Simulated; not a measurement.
# RaF2: band edges against volume

Wanted: the band edges of RaF2 over a range of volumes.

Program: an electronic-structure code. Level of theory: DFT PBEsol, scalar-relativistic, plane waves, PAW. Results are calculated unless marked as measured.

The database entry behind the starting cell is an old determination (1936), so it need not match the best structure at ambient conditions.

### Step 1. Starting point

It takes space group Fm-3m (No. 225, cubic). The conventional cell has a = 6.368 Å, b = 6.368 Å, c = 6.368 Å, α = 90.00°, β = 90.00°, γ = 90.00°. Nearest to Ra lie 8 F at 2.76 Å. F has 4 Ra at 2.76 Å nearest. Farther neighbours and most contacts between anions are not listed.

Coordinates:

```cif
data_structure
_symmetry_space_group_name_H-M 'P 1'
_symmetry_Int_Tables_number 1
_cell_length_a 4.5029
_cell_length_b 4.5029
_cell_length_c 4.5029
_cell_angle_alpha 60.000
_cell_angle_beta 60.000
_cell_angle_gamma 60.000
_cell_volume 64.56
loop_
_atom_site_label
_atom_site_type_symbol
_atom_site_fract_x
_atom_site_fract_y
_atom_site_fract_z
_atom_site_occupancy
Ra1 Ra 0.00000 0.00000 0.00000 1
F2 F 0.25000 0.25000 0.25000 1
F3 F 0.75000 0.75000 0.75000 1
```

### Step 2. Run at the given cell

The cell keeps its given size, so that the results do not carry the functional's error in volume. Symmetry or small forces leave the ions in place.

The input, input.yaml:

```yaml
crystal:
  lattice:
    - [0.0, 3.184, 3.184]
    - [3.184, 0.0, 3.184]
    - [3.184, 3.184, 0.0]
  atoms:
    - { symbol: Ra, position: [0.0, 0.0, 0.0] }
    - { symbol: F, position: [0.25, 0.25, 0.25] }
    - { symbol: F, position: [0.75, 0.75, 0.75] }
kpoints:
  mp_grid: { grid: [6, 6, 6] }
hamiltonian:
  xc: pbesol
scf:
  occupations: { method: gaussian, width: 0.02 }
output:
  forces: true
  stress: true
  eigenvalues: true
  populations: true
  write_density: true
  write_potential: true
  elf: true
  volumetric_format: npy
```

On the command line:

```console
> dft run input.yaml --threads 4 --pin off --max-ram 9216MiB --backend cpu --events-out ev --progress --plain --runs-dir out
```

Numbers of over 12 decimals in the logs are rounded to 6 here.

What it wrote:

```text
Engine: dft, aarch64-unknown-linux-gnu
Pseudopotentials: kind: paw
Pseudopotential: Ra, paw, valence charge 20, recommended cutoff 540 eV (normal), Ra.paw
Pseudopotential: F, paw, valence charge 7, recommended cutoff 420 eV (normal), F.paw
Functional definition: PBEsol
  exchange = pbesol_x
  correlation = pbesol_c
Crystal: 3 atoms, lattice volume = 64.558 Å³
Basis set: ecut = 540 eV, 1837 PW (Γ), exchange–correlation on 80×80×80 points (8 copies of the dense FFT grid, shifted against one another)
Bands: 21, of which v1, the nominal top of the filled ones, is band 17 counted from 1 (16 counted from 0)
Symmetry: 48 space group operations
Space group: Fm-3m (ITA 225), of the structure as read, at distance tolerance 4.0e-5 Å
k-points: 16 of 216
Non-local potential: Ra, projectors of the file, l = 0: 3, l = 1: 3, l = 2: 3, l = 3: 3
Non-local potential: F, projectors of the file, l = 0: 2, l = 1: 2, l = 2: 1
PAW form: soft (Blöchl's): semilocal exchange-correlation on the pseudo side does not see the compensation charge
PAW frozen core: Ra, regenerated for the run's functional, and the local potential with it (the file was generated under x = pbe(κ = 0.804, μ = 0.219515), c = pbe(β = 0.066725))
PAW frozen core: F, regenerated for the run's functional, and the local potential with it (the file was generated under x = pbe(κ = 0.804, μ = 0.219515), c = pbe(β = 0.066725))
PAW one-centre angular grid: Ra, 590 points (default); XC on 64 Gauss nodes
PAW one-centre angular grid: F, 110 points (default); XC on 64 Gauss nodes
Initial density: superposition of atomic densities (chi_scale 0.1, normalization cell, long waves kept (reshape's long-wave potential 0.00 eV rms))
Initial wavefunctions: pseudopotential atomic-orbital guess
Functional: x = pbesol(κ = 0.804, μ = 0.123457), c = pbesol(β = 0.046)
SCF iter   1: F=—  HF=-16800.466238 eV  |F-HF|=—  |Δ(HF+E_count)|=         —  Δρ=2.34e-1  dr2=3.31e1  ethr=3.10e-3  ⟨swp⟩=10.1  Hψ=2319  notcnv=0
preconditioner: auto → none  [insulator: Δε(μ)=2.296 eV  Ē_g=12.792 eV  σ=0.020 eV  W_gap=1.00  n_scr=14 (ndim 8)  ℏωp=21.7 eV  f_vac=0.027  D(μ)=0.00/eV (n_scr^D=0)  ε∞_Penn≈3.9]
SCF iter   2: F=—  HF=-16797.098526 eV  |F-HF|=—  |Δ(HF+E_count)|=    3.37e0  Δρ=1.97e-1  dr2=1.60e1  ethr=3.10e-3  ⟨swp⟩=6.1  Hψ=1148  notcnv=0  defer=1
SCF iter   3: F=—  HF=-16792.114788 eV  |F-HF|=—  |Δ(HF+E_count)|=    4.98e0  Δρ=3.14e-2  dr2=5.73e-1  ethr=3.10e-3  ⟨swp⟩=4.6  Hψ=907  notcnv=0
SCF iter   4: F=—  HF=-16792.065728 eV  |F-HF|=—  |Δ(HF+E_count)|=   4.91e-2  Δρ=1.65e-2  dr2=1.23e-1  ethr=1.69e-3  ⟨swp⟩=2.8  Hψ=721  notcnv=0
SCF iter   5: F=—  HF=-16792.040330 eV  |F-HF|=—  |Δ(HF+E_count)|=   2.54e-2  Δρ=1.41e-3  dr2=1.21e-3  ethr=3.62e-4  ⟨swp⟩=3.1  Hψ=645  notcnv=0
SCF iter   6: F=—  HF=-16792.041498 eV  |F-HF|=—  |Δ(HF+E_count)|=   1.17e-3  Δρ=3.11e-4  dr2=4.54e-5  ethr=3.56e-6  ⟨swp⟩=3.2  Hψ=638  notcnv=0
SCF iter   7: F=—  HF=-16792.041593 eV  |F-HF|=—  |Δ(HF+E_count)|=   9.53e-5  Δρ=5.88e-5  dr2=2.50e-6  ethr=1.34e-7  ⟨swp⟩=2.0  Hψ=508  notcnv=0
SCF iter   8: F=—  HF=-16792.041594 eV  |F-HF|=—  |Δ(HF+E_count)|=   5.21e-7  Δρ=2.69e-5  dr2=4.86e-7  ethr=7.34e-9  ⟨swp⟩=2.2  Hψ=454  notcnv=0
SCF iter   9: F=-16792.041594 eV  HF=-16792.041594 eV  |F-HF|=6.86e-9  |Δ(HF+E_count)|=   8.52e-8  Δρ=3.39e-6  dr2=9.52e-9  ethr=2.94e-10  ⟨swp⟩=12.9  Hψ=2957  notcnv=0
SCF 1 converged in 9 iterations: F = -16792.041594 eV  dr2 = 9.52e-9
  greatest PAW one-centre occupation: 0.994 electrons in one spin orbital (limit 2), on the Ra atom at site 0 (counted from 0), in its partial waves of l = 2
SCF converged after 9 iterations
Free energy (F): -16792.041594 eV
Harris-Foulkes:  -16792.041594 eV  (|F-HF|=6.86e-9)
Internal energy: -16792.041594 eV  (E = F + TS)
E sigma→0 (E₀):  -16792.041594 eV
Fermi energy:    7.622464 eV
--- Per-component energies (eV) ---
  E_band       = -599.301497
  E_kinetic    = 738.707406
  E_local      = -4094.707148  (includes V_loc(G=0)·N_el)
  E_nonlocal   = 636.222225
  E_hartree    = 1537.418999
  E_xc         = -752.977141
  E_vxc        = -400.772423  (∫ρ·V_xc dr)
  E_paw        = -11647.007329  (= ΣΔE_a)
  E_vpaw       = -553.587776  (= ΣTr[D̂ρ^β])
  E_aug_tail   = 0.001364  (compensation charges beyond the density's cutoff)
  E_ewald      = -3210.003068
  E_core_change = 0.303100  (= ΣΔE_core)
  E_smearing   = -0.000000  (= −TS)
  E_closure    = -0.000000  (closes the sum)
  Σ components = -16792.041594   (vs F -16792.041594, Δ=0.00e0)
--- Forces (eV/Å), atoms counted from 1 ---
  atom   1  Ra    -0.00000000     0.00000000     0.00000000
  atom   2  F      0.00000000    -0.00000000     0.00000000
  atom   3  F     -0.00000000    -0.00000000     0.00000000
  max |Σ_I F_I| component: 1.16e-17 eV/Å
--- Stress (GPa, compression-positive) ---
       -0.961551      -0.000000       0.000000
        0.000000      -0.961551      -0.000000
       -0.000000      -0.000000      -0.961551
  P = ⅓ Tr σ = -0.9616 GPa (-9.616 kbar)
--- Band table (eV; the first three rows and the last of 16) ---
  k-point 0: bands = [... 13 lower, 3.1844, 4.4929, 4.4929, 4.4929, 10.6068, 14.3775, 14.3775, 16.4906]
  k-point 1: bands = [... 13 lower, 3.4772, 4.2961, 4.4854, 4.4854, 11.2816, 14.2843, 14.2843, 16.0759]
  k-point 2: bands = [... 13 lower, 3.9366, 4.1173, 4.5018, 4.5018, 12.5993, 14.1957, 14.1957, 14.9489]
  k-point 15: bands = [... 13 lower, 4.2837, 4.3144, 4.3769, 4.4454, 12.0357, 14.3666, 15.1077, 15.6390]
--- Löwdin populations: 3 sites ---
  site symbol       q [e]
     0     Ra     18.2139
     1      F      7.7825
     2      F      7.7825
  spilling = 0.006500 (of n_electrons = 34.000000)
```

Wall time 1 s (4 threads of Arm Neoverse V2, shared host); peak memory 0.43 GiB; 3.4 s of CPU time.

In the SCF lines HF is the Harris–Foulkes energy and dr2 the Hartree energy of the density residual, in eV; the loop may stop once dr2 is under the threshold and the program's other checks hold. Hψ counts applications of the Hamiltonian.

Numbers from this step:

- free energy: -16792.0416 eV
- pressure: -0.9616 GPa
- energy per atom: -5597.3472 eV
- volume per atom: 21.52 Å³/atom
- VBM k: 0.1667, 0.3333, -0.5
- CBM k: 0, 0, 0
- gap on the ground-state mesh: 5.969 eV
- direct gap on the ground-state mesh: 6.114 eV

ELF in the ac plane of a cell with a along [110], b along [-110] and c along [001] of the cube at fractional y = 0.000, with atoms of Ra and F within 0.2 Å of it. It is the smooth field of the valence electrons, not physical close to the nuclei.

Ten even steps from '0' (0.00) to '9' (0.79), each cell a mean:
```
0486101126830168401114861
6883156524776786236632686
9851599952589972389973379
6413898983146621698895136
1004997994001102798897201
0004899973000002699996200
0002467641000001357653100
0000011100000000011110000
0000000000000000000000000
0000233320000000123321000
0003689863000001478874100
0004899984000002799996200
3114996994013212797797112
8632799972278842499994158
8862379732688884268852488
3685124215863477313313774
0377200027820058400005850
```
Columns run along a (9.0 Å), rows up along c (6.4 Å), edges of the conventional cell, whose origin can differ from the input's. Atoms in or near the plane, at fractional coordinates: Ra at (0.00, 0.00), Ra at (0.50, 0.00), F at (0.25, 0.25), F at (0.75, 0.25), F at (0.25, 0.75), F at (0.75, 0.75).

Electrostatic potential energy in the ac plane of a cell with a along [110], b along [-110] and c along [001] of the cube at fractional y = 0.000, with atoms of Ra and F within 0.2 Å of it. With pseudopotentials it is smooth inside the atoms' cores, unlike the true potential.

Ten even steps from '0' (-85 eV) to '9' (12 eV), each cell a mean:
```
7048999998407417999999704
0379999999730158999999851
7889987899887789997799987
9999855599999999975579999
9999855599999999975579999
9999987899999999997799999
9999999999999999999999999
9999999999999999999999999
9999999999999999999999999
9999999999999999999999999
9999999999999999999999999
9999965699999999986689999
9999854589999999965579999
8899965699988899985589998
4689998999864578999999875
1068999998602038999999730
9248999998329707999999707
```
Columns run along a (9.0 Å; values clipped at the 3rd and 97th percentile), rows up along c (6.4 Å), edges of the conventional cell, whose origin can differ from the input's. Atoms in or near the plane, at fractional coordinates: Ra at (0.00, 0.00), Ra at (0.50, 0.00), F at (0.25, 0.25), F at (0.75, 0.25), F at (0.25, 0.75), F at (0.75, 0.75).

Valence density in the ac plane of a cell with a along [110], b along [-110] and c along [001] of the cube at fractional y = 0.000, with atoms of Ra and F within 0.2 Å of it. It is the smooth field of the valence electrons, not physical close to the nuclei.

Ten steps, logarithmic in the rise over the least value, from '0' (0 e/Å³) to '9' (20 e/Å³), each cell a mean:
```
8742100012478863100001368
6531112111356642112211246
3321245421233321135531123
1111478731011111258852111
0001478731000000258852000
0000246420000000135531000
0000112110000000012210000
0000000000000000000000000
0000000000000000000000000
0000011100000000001100000
0000133310000000123321000
0001367631000000247742000
0001479741000000268862000
2211367631122211247742112
4421134311244432123321234
7642111112467753111111357
9752100012589863100001368
```
Columns run along a (9.0 Å), rows up along c (6.4 Å), edges of the conventional cell, whose origin can differ from the input's. Atoms in or near the plane, at fractional coordinates: Ra at (0.00, 0.00), Ra at (0.50, 0.00), F at (0.25, 0.25), F at (0.75, 0.25), F at (0.25, 0.75), F at (0.75, 0.75).

### Step 3. Effective masses

The curvature is taken from levels at small steps around each extremum, in 13 directions and at two step lengths.

input.yaml, the sections that differ from step 2:

```yaml
scf:
  occupations: { method: gaussian, width: 0.01 }
  n_extra_bands: 9
output:
  eigenvalues: true
  eigenstates:
    kpoints:
      - [0.0, 0.0, 0.0]
      - [0.0, 0.004053995, 0.004053995]
      - [0.004053995, 0.0, 0.004053995]
      - [0.004053995, 0.004053995, 0.0]
      - [0.002866607, 0.002866607, 0.005733214]
      - [-0.002866607, 0.002866607, 0.0]
      - [0.002866607, 0.005733214, 0.002866607]
      - [-0.002866607, 0.0, 0.002866607]
      [... 98 more points cut here ...]
checkpoint:
  read: start.run
  write: ck
  compress: false
  write_wavefunctions: false
  write_every: 100000
# crystal, kpoints, hamiltonian: as in step 2
```

What it wrote:

```text
Warning: checkpoint.read: basis.xc_grid differs: saved 2, current 1 (points along each axis for each point of the dense box; where the key is left out runs that use forces, runs that use the stress, dielectric runs by a finite field, finite-displacement phonons, runs of phonons.displacement_patterns under a GGA or a meta-GGA, phonons by method: dfpt, dielectric runs by the response, runs on support functions, runs on [...]
[...]
Crystal: 3 atoms, lattice volume = 64.558 Å³
Basis set: ecut = 540 eV, 1837 PW (Γ)
Bands: 26, of which v1, the nominal top of the filled ones, is band 17 counted from 1 (16 counted from 0)
Symmetry: 48 space group operations
[...]
k-points: 16 of 216
[...]
iter 1 solved again at ethr=7.10e-7 eV; its pass at ethr=3.10e-3 eV (dr2=2.41e-4 eV) is discarded
SCF iter   1: F=—  HF=-16792.041656 eV  |F-HF|=—  |Δ(HF+E_count)|=         —  Δρ=2.97e-6  dr2=7.20e-9  ethr=7.10e-7  ⟨swp⟩=3.7  Hψ=3622  notcnv=0
eigensolver tolerance schedule: the retry pair's looser diagonalisation over-reported the residual by 33537.18 of it (diagonalisation noise at an unbounded share of the residual, at the tolerance the schedule requests for it); recorded, not acted on — ethr = c·dr2/N_el stays at c = 1.0e-1
[...]
SCF iter   2: F=—  HF=-16792.041653 eV  |F-HF|=—  |Δ(HF+E_count)|=   2.16e-6  Δρ=2.34e-6  dr2=1.30e-9  ethr=2.12e-11  ⟨swp⟩=6.2  Hψ=1758  notcnv=0
SCF iter   3: F=-16792.041653 eV  HF=-16792.041653 eV  |F-HF|=2.91e-11  |Δ(HF+E_count)|=  2.18e-10  Δρ=6.03e-7  dr2=2.77e-10  ethr=3.82e-12  ⟨swp⟩=1.0  Hψ=1072  notcnv=0
SCF 1 converged in 3 iterations: F = -16792.041653 eV  dr2 = 2.77e-10
[...]
NSCF: frozen V_eff on 106 k-points
SCF converged after 3 iterations
Free energy (F): -16792.041653 eV
[...]
Internal energy: -16792.041653 eV  (E = F + TS)
E sigma→0 (E₀):  -16792.041653 eV
Fermi energy:    7.622459 eV
[...]
--- Band table (eV; the first three rows and the last of 16) ---
  k-point 0: bands = [... 13 lower, 3.1845, 4.4930, 4.4930, 4.4930, 10.6069, 14.3775, 14.3775, 16.4907, ... 5 higher]
  k-point 1: bands = [... 13 lower, 3.4773, 4.2962, 4.4855, 4.4855, 11.2816, 14.2844, 14.2844, 16.0760, ... 5 higher]
  k-point 2: bands = [... 13 lower, 3.9367, 4.1174, 4.5019, 4.5019, 12.5994, 14.1958, 14.1958, 14.9489, ... 5 higher]
  k-point 15: bands = [... 13 lower, 4.2838, 4.3145, 4.3770, 4.4455, 12.0357, 14.3666, 15.1077, 15.6390, ... 5 higher]
```

Wall time 2.4 s (4 threads); peak memory 0.45 GiB.

This step gave:

```
free energy                     : -16792.0417 eV
gap                             : 5.941 eV
least direct gap at the extrema : 6.114 eV
```

Principal masses from central differences at 0.008 and 0.03 1/Å; none where several bands meet, where no mass tensor could be fitted or where the gap at the point is too small for a parabola. Band extrema:

```
      band     point  k1      k2       k3  valleys in the zone  degeneracy  E - E_VBM (eV)  direct gap there (eV)  m1 (m_e)  m2 (m_e)  m3 (m_e)  DOS mass of one valley (m_e)  conductivity mass (m_e)  non-parabolicity (1/eV)
conduction         Γ   0       0        0                    1           1           5.941                  6.114     0.412     0.412     0.412                         0.412                    0.412                        -
   valence  Γ-K 0.65   0  0.2441  -0.2441                   12           1               0                  8.042      2.44      3.02      7.57                          3.82                     3.43                        -
```

Cartesian directions of the cell. Directional masses, by row:

```
      band     point  branch from the edge  offset from the edge (eV)  m along 100 (m_e)  m along 010 (m_e)  m along 001 (m_e)  m along 110 (m_e)  m along 101 (m_e)  m along 011 (m_e)  m along 111 (m_e)
conduction         Γ                     1                          0              0.412              0.412              0.412              0.412              0.412              0.412              0.412
   valence  Γ-K 0.65                     1                          0               3.02               3.69               3.69               3.32               3.32               7.58               5.04
```

The band alignment (eV, zero at the valence-band maximum):

```
                  energy (eV)
    conduction Γ         5.94
valence Γ-K 0.65         0.00
```

The refined gap is 5.941 eV, 28 meV under the value on the ground-state mesh, which misses an extremum. Spin–orbit coupling is left out, and with these heavy atoms it can move the edges and change the masses.

### Step 4. Another volume, V/V0 1.05

The next volume of the series.

The cell differs from the one that the last finished run ended in (a 4.503 → 4.577 Å, b 4.503 → 4.577 Å, c 4.503 → 4.577 Å).

The input, input.yaml:

```yaml
crystal:
  lattice:
    - [0.0, 3.2362060001, 3.2362060001]
    - [3.2362060001, 0.0, 3.2362060001]
    - [3.2362060001, 3.2362060001, 0.0]
  atoms:
    - { symbol: Ra, position: [0.0, 0.0, 0.0] }
    - { symbol: F, position: [0.25, 0.25, 0.25] }
    - { symbol: F, position: [0.75, 0.75, 0.75] }
kpoints:
  mp_grid: { grid: [6, 6, 6] }
hamiltonian:
  xc: pbesol
scf:
  occupations: { method: gaussian, width: 0.02 }
output:
  forces: true
  stress: true
  eigenvalues: true
```

What it wrote:

```text
[...]
Crystal: 3 atoms, lattice volume = 67.786 Å³
Basis set: ecut = 540 eV, 1917 PW (Γ), exchange–correlation on 80×80×80 points (8 copies of the dense FFT grid, shifted against one another)
Bands: 21, of which v1, the nominal top of the filled ones, is band 17 counted from 1 (16 counted from 0)
Symmetry: 48 space group operations
[...]
k-points: 16 of 216
[...]
SCF iter   1: F=—  HF=-16800.617666 eV  |F-HF|=—  |Δ(HF+E_count)|=         —  Δρ=2.34e-1  dr2=3.49e1  ethr=3.10e-3  ⟨swp⟩=9.9  Hψ=2303  notcnv=0
[...]
SCF iter   9: F=-16791.998595 eV  HF=-16791.998595 eV  |F-HF|=1.02e-8  |Δ(HF+E_count)|=   5.90e-8  Δρ=4.13e-6  dr2=1.37e-8  ethr=2.94e-10  ⟨swp⟩=4.0  Hψ=1542  notcnv=0
SCF 1 converged in 9 iterations: F = -16791.998595 eV  dr2 = 1.37e-8
[...]
SCF converged after 9 iterations
Free energy (F): -16791.998595 eV
[...]
Internal energy: -16791.998595 eV  (E = F + TS)
E sigma→0 (E₀):  -16791.998595 eV
Fermi energy:    7.020812 eV
[...]
--- Stress (GPa, compression-positive) ---
       -3.195857      -0.000000      -0.000000
        0.000000      -3.195857      -0.000000
        0.000000       0.000000      -3.195857
  P = ⅓ Tr σ = -3.1959 GPa (-31.959 kbar)
--- Band table (eV; the first three rows and the last of 16) ---
  k-point 0: bands = [... 13 lower, 2.8216, 4.0159, 4.0159, 4.0159, 9.9245, 13.6835, 13.6835, 15.6010]
  k-point 1: bands = [... 13 lower, 3.0780, 3.8304, 4.0026, 4.0026, 10.5694, 13.5935, 13.5935, 15.2138]
  k-point 2: bands = [... 13 lower, 3.5046, 3.6319, 3.9997, 3.9997, 11.8568, 13.5006, 13.5006, 14.1983]
  k-point 15: bands = [... 13 lower, 3.8152, 3.8289, 3.8727, 3.9162, 11.4609, 13.5905, 14.3628, 14.7930]
```

It took 0.9 s on 4 threads; peak memory 0.45 GiB.

Numbers from this step:

| Item | Value |
| --- | --- |
| free energy | -16791.9986 eV |
| pressure | -3.196 GPa |
| energy per atom | -5597.3329 eV |
| volume per atom | 22.60 Å³/atom |
| gap on the ground-state mesh | 5.808 eV |
| direct gap on the ground-state mesh | 5.909 eV |

At this level the gap is 5.81 eV on the k-mesh of the self-consistent run, which can miss the band edges.

(Continued in part 2 of 3.)

[Launcher and loader lines and one remark on files are left out of these logs.]

[Logs are printed without paths, hosts, clocks, repeated set-up lines and the standing remarks that a program may print on its own settings, such as how far it seeks lower states.]

[Hosts, paths, dates, database ids (printed as entryN), source tags and the programs' standing remarks are cut or masked in the printed files.]
